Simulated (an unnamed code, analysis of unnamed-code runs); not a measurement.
## Charge state +1 of V_O (F centre) in MgO (Fm-3m)

Aim: the structure, spin and electronic states of V_O (F centre) in MgO (Fm-3m) with charge +1. The model is a cell of 64 host atoms with 1 O taken out.

Main program and level: unnamed code; plane-wave PAW DFT, LDA; relaxation and single points of a defect supercell at fixed charge in a uniform background.

## (1) Set-up

The cell holds 63 atoms: 32 Mg and 31 O. Its edges and angles: a = 8.318 Å, b = 8.318 Å, c = 8.318 Å, α = 90.0°, β = 90.0°, γ = 90.0°. It derives from MgO (space group Fm-3m). Nearest the centre at fractional (0.250, 0.500, 0.500): Mg12 at 2.08 Å, Mg27 at 2.08 Å, Mg28 at 2.08 Å, Mg19 at 2.08 Å, Mg25 at 2.08 Å, Mg56 at 2.08 Å, O14 at 2.94 Å, O8 at 2.94 Å. The cell carries charge +1.

As a file:

```xyz
63
Lattice="8.3183 0.0000 0.0000 0.0000 8.3183 0.0000 0.0000 0.0000 8.3183" Properties=species:S:1:pos:R:3 pbc="T T T"
Mg    0.0000    0.0000    0.0000
Mg    0.0000    2.0796    2.0796
Mg    2.0796    0.0000    2.0796
Mg    2.0796    2.0796    0.0000
O     0.0000    0.0000    2.0796
O     0.0000    2.0796    0.0000
O     2.0796    0.0000    0.0000
O     2.0796    2.0796    2.0796
Mg    0.0000    0.0000    4.1592
Mg    0.0000    2.0796    6.2388
Mg    2.0796    0.0000    6.2388
Mg    2.0796    2.0796    4.1592
O     0.0000    0.0000    6.2388
O     0.0000    2.0796    4.1592
O     2.0796    0.0000    4.1592
O     2.0796    2.0796    6.2388
Mg    0.0000    4.1592    0.0000
Mg    0.0000    6.2388    2.0796
Mg    2.0796    4.1592    2.0796
Mg    2.0796    6.2388    0.0000
O     0.0000    4.1592    2.0796
O     0.0000    6.2388    0.0000
O     2.0796    4.1592    0.0000
O     2.0796    6.2388    2.0796
Mg    0.0000    4.1592    4.1592
Mg    0.0000    6.2388    6.2388
Mg    2.0796    4.1592    6.2388
Mg    2.0796    6.2388    4.1592
O     0.0000    4.1592    6.2388
O     0.0000    6.2388    4.1592
O     2.0796    6.2388    6.2388
Mg    4.1592    0.0000    0.0000
Mg    4.1592    2.0796    2.0796
Mg    6.2388    0.0000    2.0796
Mg    6.2388    2.0796    0.0000
O     4.1592    0.0000    2.0796
O     4.1592    2.0796    0.0000
O     6.2388    0.0000    0.0000
O     6.2388    2.0796    2.0796
Mg    4.1592    0.0000    4.1592
Mg    4.1592    2.0796    6.2388
Mg    6.2388    0.0000    6.2388
Mg    6.2388    2.0796    4.1592
O     4.1592    0.0000    6.2388
O     4.1592    2.0796    4.1592
O     6.2388    0.0000    4.1592
O     6.2388    2.0796    6.2388
Mg    4.1592    4.1592    0.0000
Mg    4.1592    6.2388    2.0796
Mg    6.2388    4.1592    2.0796
Mg    6.2388    6.2388    0.0000
O     4.1592    4.1592    2.0796
O     4.1592    6.2388    0.0000
O     6.2388    4.1592    0.0000
O     6.2388    6.2388    2.0796
Mg    4.1592    4.1592    4.1592
Mg    4.1592    6.2388    6.2388
Mg    6.2388    4.1592    6.2388
Mg    6.2388    6.2388    4.1592
O     4.1592    4.1592    6.2388
O     4.1592    6.2388    4.1592
O     6.2388    4.1592    4.1592
O     6.2388    6.2388    6.2388
```

Screening for the image-charge correction: ε∞ = 3.25, ε0 = 10.37, from a response run on this crystal (DFPT, PBEsol) at that run's own cell.

The cell's shortest repeat is 8.3 Å.

The total moment is held at 1 μB.

## (2) Relaxation, LDA

Random displacements of about 0.05 Å break the site symmetry at the start, so that the relaxation can reach a distorted minimum if there is one. Forces are taken at the zone centre alone. The cell holds 1 electron fewer than the neutral one, with a uniform background that keeps it neutral on the whole. The electron count is odd, so at least one spin is unpaired; this run locks the moment at 1 μB.

File qp1_M1.relax_smeared/input.yaml:

```yaml
crystal:
  lattice:
    - [4.15917207, 0.0, 0.0]
    - [0.0, 4.15917207, 0.0]
    - [0.0, 0.0, 4.15917207]
  atoms:
    - { symbol: Mg, position: [0.0, 0.0, 0.0] }
    - { symbol: Mg, position: [0.0, 0.5, 0.5] }
    - { symbol: Mg, position: [0.5, 0.0, 0.5] }
    - { symbol: Mg, position: [0.5, 0.5, 0.0] }
    - { symbol: O, position: [0.0, 0.0, 0.5] }
    - { symbol: O, position: [0.0, 0.5, 0.0] }
    - { symbol: O, position: [0.5, 0.0, 0.0] }
    - { symbol: O, position: [0.5, 0.5, 0.5] }
  supercell: [2, 2, 2]
  defects: [{ vacancy: 30 }]
total_charge: 1
basis:
  ecutwfc: 420
  xc_grid: 2
hamiltonian:
  xc: lda
kpoints:
  mp_grid: { grid: [1, 1, 1] }
magnetization:
  spin_polarized: true
  initial_magnetization: 1
  spin_locking: { lock_magnetization: hard }
scf:
  occupations: { method: fermi_dirac, width: 0.01 }
  max_iter: 80
output:
  forces: true
  charged_corrections: { epsilon: 3.25, static_epsilon: 10.37 }
relax:
  f_tol: 0.01
  max_steps: 80
  random_displacement: { amplitude: 0.05, seed: 7 }
checkpoint:
  write: "../qp1_M1.relax_smeared.run"
  compress: false
  write_wavefunctions: true
  write_every: 100000
```

Command:

```bash
$ dft run input.yaml --threads 4 --pin off --max-ram 7536MiB --backend cpu --events-out ev --progress --plain --runs-dir out
```

Numbers of over 12 decimals in the logs are rounded to 6 here.

The log of the run:

```text
[... repeated set-up lines and file paths are left out, and long positions are rounded to six places ...]
Engine: dft, x86_64-unknown-linux-gnu
Pseudopotentials: kind: paw
Pseudopotential: Mg, paw, valence charge 10, recommended cutoff 420 eV (normal), Mg.paw
Pseudopotential: O, paw, valence charge 6, recommended cutoff 420 eV (normal), O.paw
Functional definition: SPW92
  exchange = slater_x
  correlation = pw_c
Crystal: 63 atoms, lattice volume = 575.587 Å³
Basis set: ecut = 420 eV, 11123 PW (Γ), exchange–correlation on 120×120×120 points (8 copies of the dense FFT grid, shifted against one another)
Bands: 316, of which v1, the nominal top of the filled ones, is band 253 counted from 1 (252 counted from 0)
Symmetry: 1 space group operations
k-points: 1
Non-local potential: Mg, projectors of the file, l = 0: 3, l = 1: 2, l = 2: 1
Non-local potential: O, projectors of the file, l = 0: 2, l = 1: 2, l = 2: 1
PAW form: soft (Blöchl's): semilocal exchange-correlation on the pseudo side does not see the compensation charge
PAW frozen core: Mg, regenerated for the run's functional, and the local potential with it (the file was generated under x = pbe(κ = 0.804, μ = 0.219515), c = pbe(β = 0.066725))
PAW frozen core: O, regenerated for the run's functional, and the local potential with it (the file was generated under x = pbe(κ = 0.804, μ = 0.219515), c = pbe(β = 0.066725))
PAW one-centre angular grid: Mg, 110 points (default); XC on 64 Gauss nodes
PAW one-centre angular grid: O, 110 points (default); XC on 64 Gauss nodes
Initial density: superposition of atomic densities (chi_scale 0.1, normalization cell, long waves kept (reshape's long-wave potential 0.36 eV rms))
Starting moments: Σ|m| = 1 μB on 63 of 63 sites
Initial wavefunctions: pseudopotential atomic-orbital guess
Functional: x = slater, c = lda
SCF iter   1: F=—  HF=-78175.192328 eV  |F-HF|=—  |Δ(HF+E_count)|=         —  Δρ=3.81e-2 (↑3.49e-2 ↓3.81e-2)  dr2=1.64e1  dr2_m=7.96e-2  M=1.000 μB ∫|m|=1.029 μB  β_m=0.30  ethr=3.10e-3  ⟨swp⟩=5.0  Hψ=2512  notcnv=0  defer=47
preconditioner: auto → Resta (q_TF=auto, 2.669 Å⁻¹)  ε∞=3.5  [insulator: Δε(μ)=1.115 eV  Ē_g=15.601 eV  σ=0.010 eV  W_gap=1.00  n_scr=178 (ndim 8)  ℏωp=24.4 eV  f_vac=0.000  D(μ)=0.00/eV (n_scr^D=0)  ε∞_Penn≈3.5]
spin=Collinear: Resta preconditioning applied to the charge; magnetization (m = ρ↑ − ρ↓) channel mixes plain (no charge-response kernel on spin).
SCF iter   2: F=—  HF=-78172.728303 eV  |F-HF|=—  |Δ(HF+E_count)|=    2.46e0  Δρ=2.64e-2 (↑2.42e-2 ↓2.64e-2)  dr2=8.48e0  dr2_m=4.29e-2  M=1.000 μB ∫|m|=1.030 μB  β_m=0.64  ethr=3.10e-3  ⟨swp⟩=2.0  Hψ=737  notcnv=0  defer=115
SCF iter   3: F=—  HF=-78171.284747 eV  |F-HF|=—  |Δ(HF+E_count)|=    1.44e0  Δρ=4.20e-3 (↑4.20e-3 ↓4.18e-3)  dr2=2.67e-1  dr2_m=4.54e-4  M=1.000 μB ∫|m|=1.032 μB  β_m=0.68  ethr=1.68e-3  ⟨swp⟩=2.0  Hψ=964  notcnv=0  defer=118
SCF iter   4: F=—  HF=-78171.265627 eV  |F-HF|=—  |Δ(HF+E_count)|=   1.91e-2  Δρ=1.54e-3 (↑1.45e-3 ↓1.54e-3)  dr2=3.92e-2  dr2_m=5.00e-5  M=1.000 μB ∫|m|=1.032 μB  β_m=0.66  ethr=5.28e-5  ⟨swp⟩=2.0  Hψ=854  notcnv=0  defer=118
SCF iter   5: F=—  HF=-78171.259829 eV  |F-HF|=—  |Δ(HF+E_count)|=   5.80e-3  Δρ=4.46e-4 (↑4.36e-4 ↓4.46e-4)  dr2=2.34e-3  dr2_m=1.42e-5  M=1.000 μB ∫|m|=1.032 μB  β_m=0.80  ethr=7.76e-6  ⟨swp⟩=2.0  Hψ=765  notcnv=0  defer=118
SCF iter   6: F=—  HF=-78171.261759 eV  |F-HF|=—  |Δ(HF+E_count)|=   1.93e-3  Δρ=2.12e-4 (↑2.06e-4 ↓2.12e-4)  dr2=7.17e-4  dr2_m=3.70e-7  M=1.000 μB ∫|m|=1.031 μB  β_m=0.67  ethr=4.64e-7  ⟨swp⟩=2.0  Hψ=818  notcnv=0  defer=118
SCF iter   7: F=—  HF=-78171.261604 eV  |F-HF|=—  |Δ(HF+E_count)|=   1.55e-4  Δρ=2.75e-5 (↑2.63e-5 ↓2.75e-5)  dr2=9.12e-6  dr2_m=7.11e-8  M=1.000 μB ∫|m|=1.031 μB  β_m=0.82  ethr=1.42e-7  ⟨swp⟩=2.0  Hψ=762  notcnv=0  defer=118
SCF iter   8: F=-78171.261610 eV  HF=-78171.261610 eV  |F-HF|=4.63e-7  |Δ(HF+E_count)|=   5.88e-6  Δρ=9.24e-6 (↑8.92e-6 ↓9.24e-6)  dr2=1.21e-6  dr2_m=5.53e-9  M=1.000 μB ∫|m|=1.031 μB  ethr=4.95e-10  ⟨swp⟩=3.5  Hψ=1651  notcnv=0
SCF 1 converged in 8 iterations: F = -78171.261610 eV  dr2 = 1.21e-6
  greatest PAW one-centre occupation: 1.001 electrons in one spin orbital (limit 2), on the Mg atom at site 55 (counted from 0), in its partial waves of l = 1
relax step   1: F+E_penalty+E_count = -78171.26160952 eV  Δ(F+E_penalty+E_count) = +0.000e0 eV  max|allowed force component| = 2.117e0 eV/Å  Δτ_max = 0.0000 Å  (8 SCF iters, dr2 threshold 2.50e-6 eV, accepted)
[... the SCF cycles and remarks between the steps are left out from here to the last step ...]
relax step   2: F+E_penalty+E_count = -78172.39014548 eV  Δ(F+E_penalty+E_count) = -1.129e0 eV  max|allowed force component| = 6.865e-1 eV/Å  Δτ_max = 0.0990 Å  (5 SCF iters, dr2 threshold 1.00e-4 eV, accepted)
relax step   3: F+E_penalty+E_count = -78172.78707156 eV  Δ(F+E_penalty+E_count) = -3.969e-1 eV  max|allowed force component| = 1.166e-2 eV/Å  Δτ_max = 0.0533 Å  (5 SCF iters, dr2 threshold 2.95e-5 eV, accepted)
relax step   4: F+E_penalty+E_count = -78172.78708079 eV  Δ(F+E_penalty+E_count) = -9.227e-6 eV  max|allowed force component| = 1.168e-2 eV/Å  Δτ_max = 0.0000 Å  (4 SCF iters, accepted)
SCF iter   1: F=—  HF=-78172.786156 eV  |F-HF|=—  |Δ(HF+E_count)|=         —  Δρ=6.22e-5 (↑5.68e-5 ↓6.22e-5)  dr2=6.55e-5  dr2_m=1.57e-7  M=1.000 μB ∫|m|=1.025 μB  β_m=0.30  ethr=1.42e-7  ⟨swp⟩=4.5  Hψ=1281  notcnv=0  defer=118
SCF iter   2: F=—  HF=-78172.787214 eV  |F-HF|=—  |Δ(HF+E_count)|=   1.06e-3  Δρ=4.44e-5 (↑4.07e-5 ↓4.44e-5)  dr2=3.34e-5  dr2_m=7.77e-8  M=1.000 μB ∫|m|=1.025 μB  β_m=0.65  ethr=1.30e-8  ⟨swp⟩=1.0  Hψ=728  notcnv=0  defer=118
SCF iter   3: F=—  HF=-78172.787204 eV  |F-HF|=—  |Δ(HF+E_count)|=   1.08e-5  Δρ=9.43e-6 (↑9.07e-6 ↓9.43e-6)  dr2=1.49e-6  dr2_m=6.60e-10  M=1.000 μB ∫|m|=1.025 μB  β_m=0.58  ethr=6.61e-9  ⟨swp⟩=2.0  Hψ=955  notcnv=0  defer=118
SCF iter   4: F=-78172.787203 eV  HF=-78172.787203 eV  |F-HF|=1.97e-8  |Δ(HF+E_count)|=   3.16e-7  Δρ=2.59e-6 (↑2.55e-6 ↓2.59e-6)  dr2=9.46e-8  dr2_m=2.79e-10  M=1.000 μB ∫|m|=1.025 μB  ethr=1.98e-11  ⟨swp⟩=2.0  Hψ=1908  notcnv=0
SCF 5 converged in 4 iterations: F = -78172.787203 eV  dr2 = 9.46e-8
relax step   5: F+E_penalty+E_count = -78172.78720338 eV  Δ(F+E_penalty+E_count) = -1.226e-4 eV  max|allowed force component| = 7.232e-4 eV/Å  Δτ_max = 0.0013 Å  (4 SCF iters, accepted)
NSCF: frozen V_eff on 1 k-points
the band table was solved once a step of the walk had ended and its energy, with any forces and stress, was formed, with the checks that follow a solve (2408 applications of the Hamiltonian). They found nothing against the state; [...]
SCF converged after 4 iterations
Magnetization: 1.0000 μB (253.0000 up, 252.0000 down)
Absolute magnetization: 1.0249 μB (∫|ρ↑−ρ↓|, with the PAW one-centre terms)
Spin contamination: 0.0012 ħ² per cell (⟨S²⟩ above its minimum at these occupations)
Per-site moments (μB) at R_I (Å): [(0.000232509, 0.855633), (2.7522188088657586e-5, 0.857402), (0.00108115, 0.852619), [... 60 left out ...]
Free energy (F): -78172.787203 eV
Harris-Foulkes:  -78172.787203 eV  (|F-HF|=1.97e-8)
Internal energy: -78172.787203 eV  (E = F + TS)
E sigma→0 (E₀):  -78172.787203 eV
Fermi energy:    10.524849 (↑ 11.841101, ↓ 9.531434) eV
--- Per-component energies (eV) ---
  E_band       = -9270.812681
  E_kinetic    = 7996.390912
  E_local      = -51010.514044  (includes V_loc(G=0)·N_el)
  E_nonlocal   = 4608.076258
  E_hartree    = 17671.771415
  E_xc         = -3245.466329
  E_vxc        = -4189.296706  (∫ρ·V_xc dr)
  E_paw        = -13228.085568  (= ΣΔE_a)
  E_vpaw       = -2019.098937  (= ΣTr[D̂ρ^β])
  E_aug_tail   = 0.081671  (compensation charges beyond the density's cutoff)
  E_ewald      = -40972.861423
  E_core_change = 7.819905  (= ΣΔE_core)
  E_smearing   = -0.000000  (= −TS)
  E_closure    = -0.000000  (closes the sum)
  E_deformation_potential = 18.889182  (in the stress; not in F)
  Σ components = -78172.787203   (vs F -78172.787203, Δ=0.00e0)
--- Forces (eV/Å), atoms counted from 1 ---
  atom   1  Mg     0.00000399     0.00001581     0.00005404
  atom   2  Mg    -0.00003478     0.00001750    -0.00004018
  [... 5 atoms left out ...]
  atom   8  O      0.00005567     0.00035640     0.00034606
  [... 3 atoms left out ...]
  atom  12  Mg    -0.00011575     0.00072523     0.00011804
  [... 1 atom left out ...]
  atom  14  O      0.00026402     0.00024416    -0.00003575
  [... 4 atoms left out ...]
  atom  19  Mg    -0.00007211    -0.00000138     0.00061205
  [... 4 atoms left out ...]
  atom  24  O     -0.00005792    -0.00042289     0.00040205
  atom  25  Mg     0.00068457     0.00005377     0.00002798
  [... 1 atom left out ...]
  atom  27  Mg    -0.00014124    -0.00001918    -0.00068606
  atom  28  Mg    -0.00005371    -0.00055193     0.00005116
  [... 2 atoms left out ...]
  atom  31  O      0.00005438    -0.00038629    -0.00045423
  [... 24 atoms left out ...]
  atom  56  Mg    -0.00063693    -0.00005407     0.00010184
  [... 7 atoms left out ...]
  max |Σ_I F_I| component: 1.27e-4 eV/Å
--- Charged-cell corrections in eV (Makov–Payne, q = +1.000 e, ε = 10.370) ---
  F (periodic)     = -78172.787203  (uncorrected; the corrections below are reported, never added to it)
  E_corr1          = +0.236816  (monopole, q²α_M/2εL)
  F Makov-Payne    = -78172.550387  (F + E_corr1; no measured alignment; for a localised charge, not one spread in a band: unchecked)
  no potential alignment in this run, which stands beside a crystal: run the host's input off dft write-host-input, and read the two finished runs by dft place-levels (neither reads a slab, a wire or a sheet, whose cell leaves a vacuum)
--- Band table (eV) ---
  k-point 0 ↑: bands = ["-63.4042", "-63.4021", "-63.4021", "-63.4021", [... 308 left out ...] "20.4185", "20.4185", "20.4185", "20.5432"]
  k-point 0 ↓: bands = ["-63.3944", "-63.3923", "-63.3923", "-63.3923", [... 308 left out ...] "20.4319", "20.4319", "20.4319", "20.6167"]
--- Relaxed structure (5 steps of the walk, 5 accepted, 0 SCFs on fresh bases) ---
  F+E_penalty+E_count = -78172.78720338 eV   max|allowed force component| = 7.232e-4 eV/Å
  atoms:
    - { symbol: Mg, position: [-0.000130, -0.000740, -0.000149] }
    - { symbol: Mg, position: [0.000385, 0.249132, 0.249726] }
    [... 5 atoms left out ...]
    - { symbol: O, position: [0.250510, 0.251808, 0.252400] }
    [... 3 atoms left out ...]
    - { symbol: Mg, position: [0.250512, 0.237856, 0.499850] }
    [... 1 atom left out ...]
    - { symbol: O, position: [0.003061, 0.251809, 0.499852] }
    [... 4 atoms left out ...]
    - { symbol: Mg, position: [0.250511, 0.499258, 0.238449] }
    [... 4 atoms left out ...]
    - { symbol: O, position: [0.250512, 0.746710, 0.252400] }
    - { symbol: Mg, position: [-0.010891, 0.499258, 0.499851] }
    [... 1 atom left out ...]
    - { symbol: Mg, position: [0.250512, 0.499259, 0.761254] }
    - { symbol: Mg, position: [0.250511, 0.760660, 0.499851] }
    [... 2 atoms left out ...]
    - { symbol: O, position: [0.250510, 0.746711, 0.747303] }
    [... 24 atoms left out ...]
    - { symbol: Mg, position: [0.511914, 0.499259, 0.499850] }
    [... 7 atoms left out ...]
```

Wall time 17 s (4 threads of Intel Xeon Platinum 8488C (Sapphire Rapids), shared host); peak memory 1.4 GiB.

Step by step:

```tsv
step	energy less that of the first step (eV)	largest force component (eV/Å)
1	0.0000	2.1165
2	-1.1285	0.6865
3	-1.5255	0.0117
4	-1.5255	0.0117
5	-1.5256	0.0007
```

The atoms that moved most (Å, from the sites as typed, ahead of the random displacement, the mean shift of all atoms taken out):

```tsv
atom	dx	dy	dz	length
Mg12	0.000	-0.095	0.000	0.095
Mg56	0.095	0.000	0.000	0.095
Mg27	0.000	0.000	0.095	0.095
Mg19	0.000	0.000	-0.095	0.095
Mg25	-0.095	0.000	0.000	0.095
Mg28	0.000	0.095	0.000	0.095
O14	0.021	0.021	0.000	0.030
O16	0.000	0.021	-0.021	0.030
```

The largest force component ends at 0.0007 eV/Å, within the tolerance of 0.01 eV/Å. The energy fell by 1.53 eV, counted from the randomly displaced start.

Neighbours of the ideal centre at the end:

```tsv
atom	distance (Å)
Mg28	2.168
Mg25	2.170
Mg27	2.173
Mg19	2.176
Mg56	2.179
Mg12	2.181
O30	2.904
O31	2.906
O29	2.907
O24	2.908
O21	2.909
O61	2.910
O14	2.912
O60	2.913
O16	2.914
O52	2.915
```

[end of part 1 of 2]

[Logs are printed without paths, hosts, clocks, repeated set-up lines and the standing remarks that a program may print on its own settings, such as how far it seeks lower states.]

[Hosts, paths, dates, database ids (printed as entryN), source tags and the programs' standing remarks are cut or masked in the printed files.]

[A defect's name tells the site on which it was built; relaxed atoms can leave that site.]

[For some hosts the program warned that the k-mesh of the response run may be too coarse for force constants and the static dielectric constant; such warnings are not shown here.]
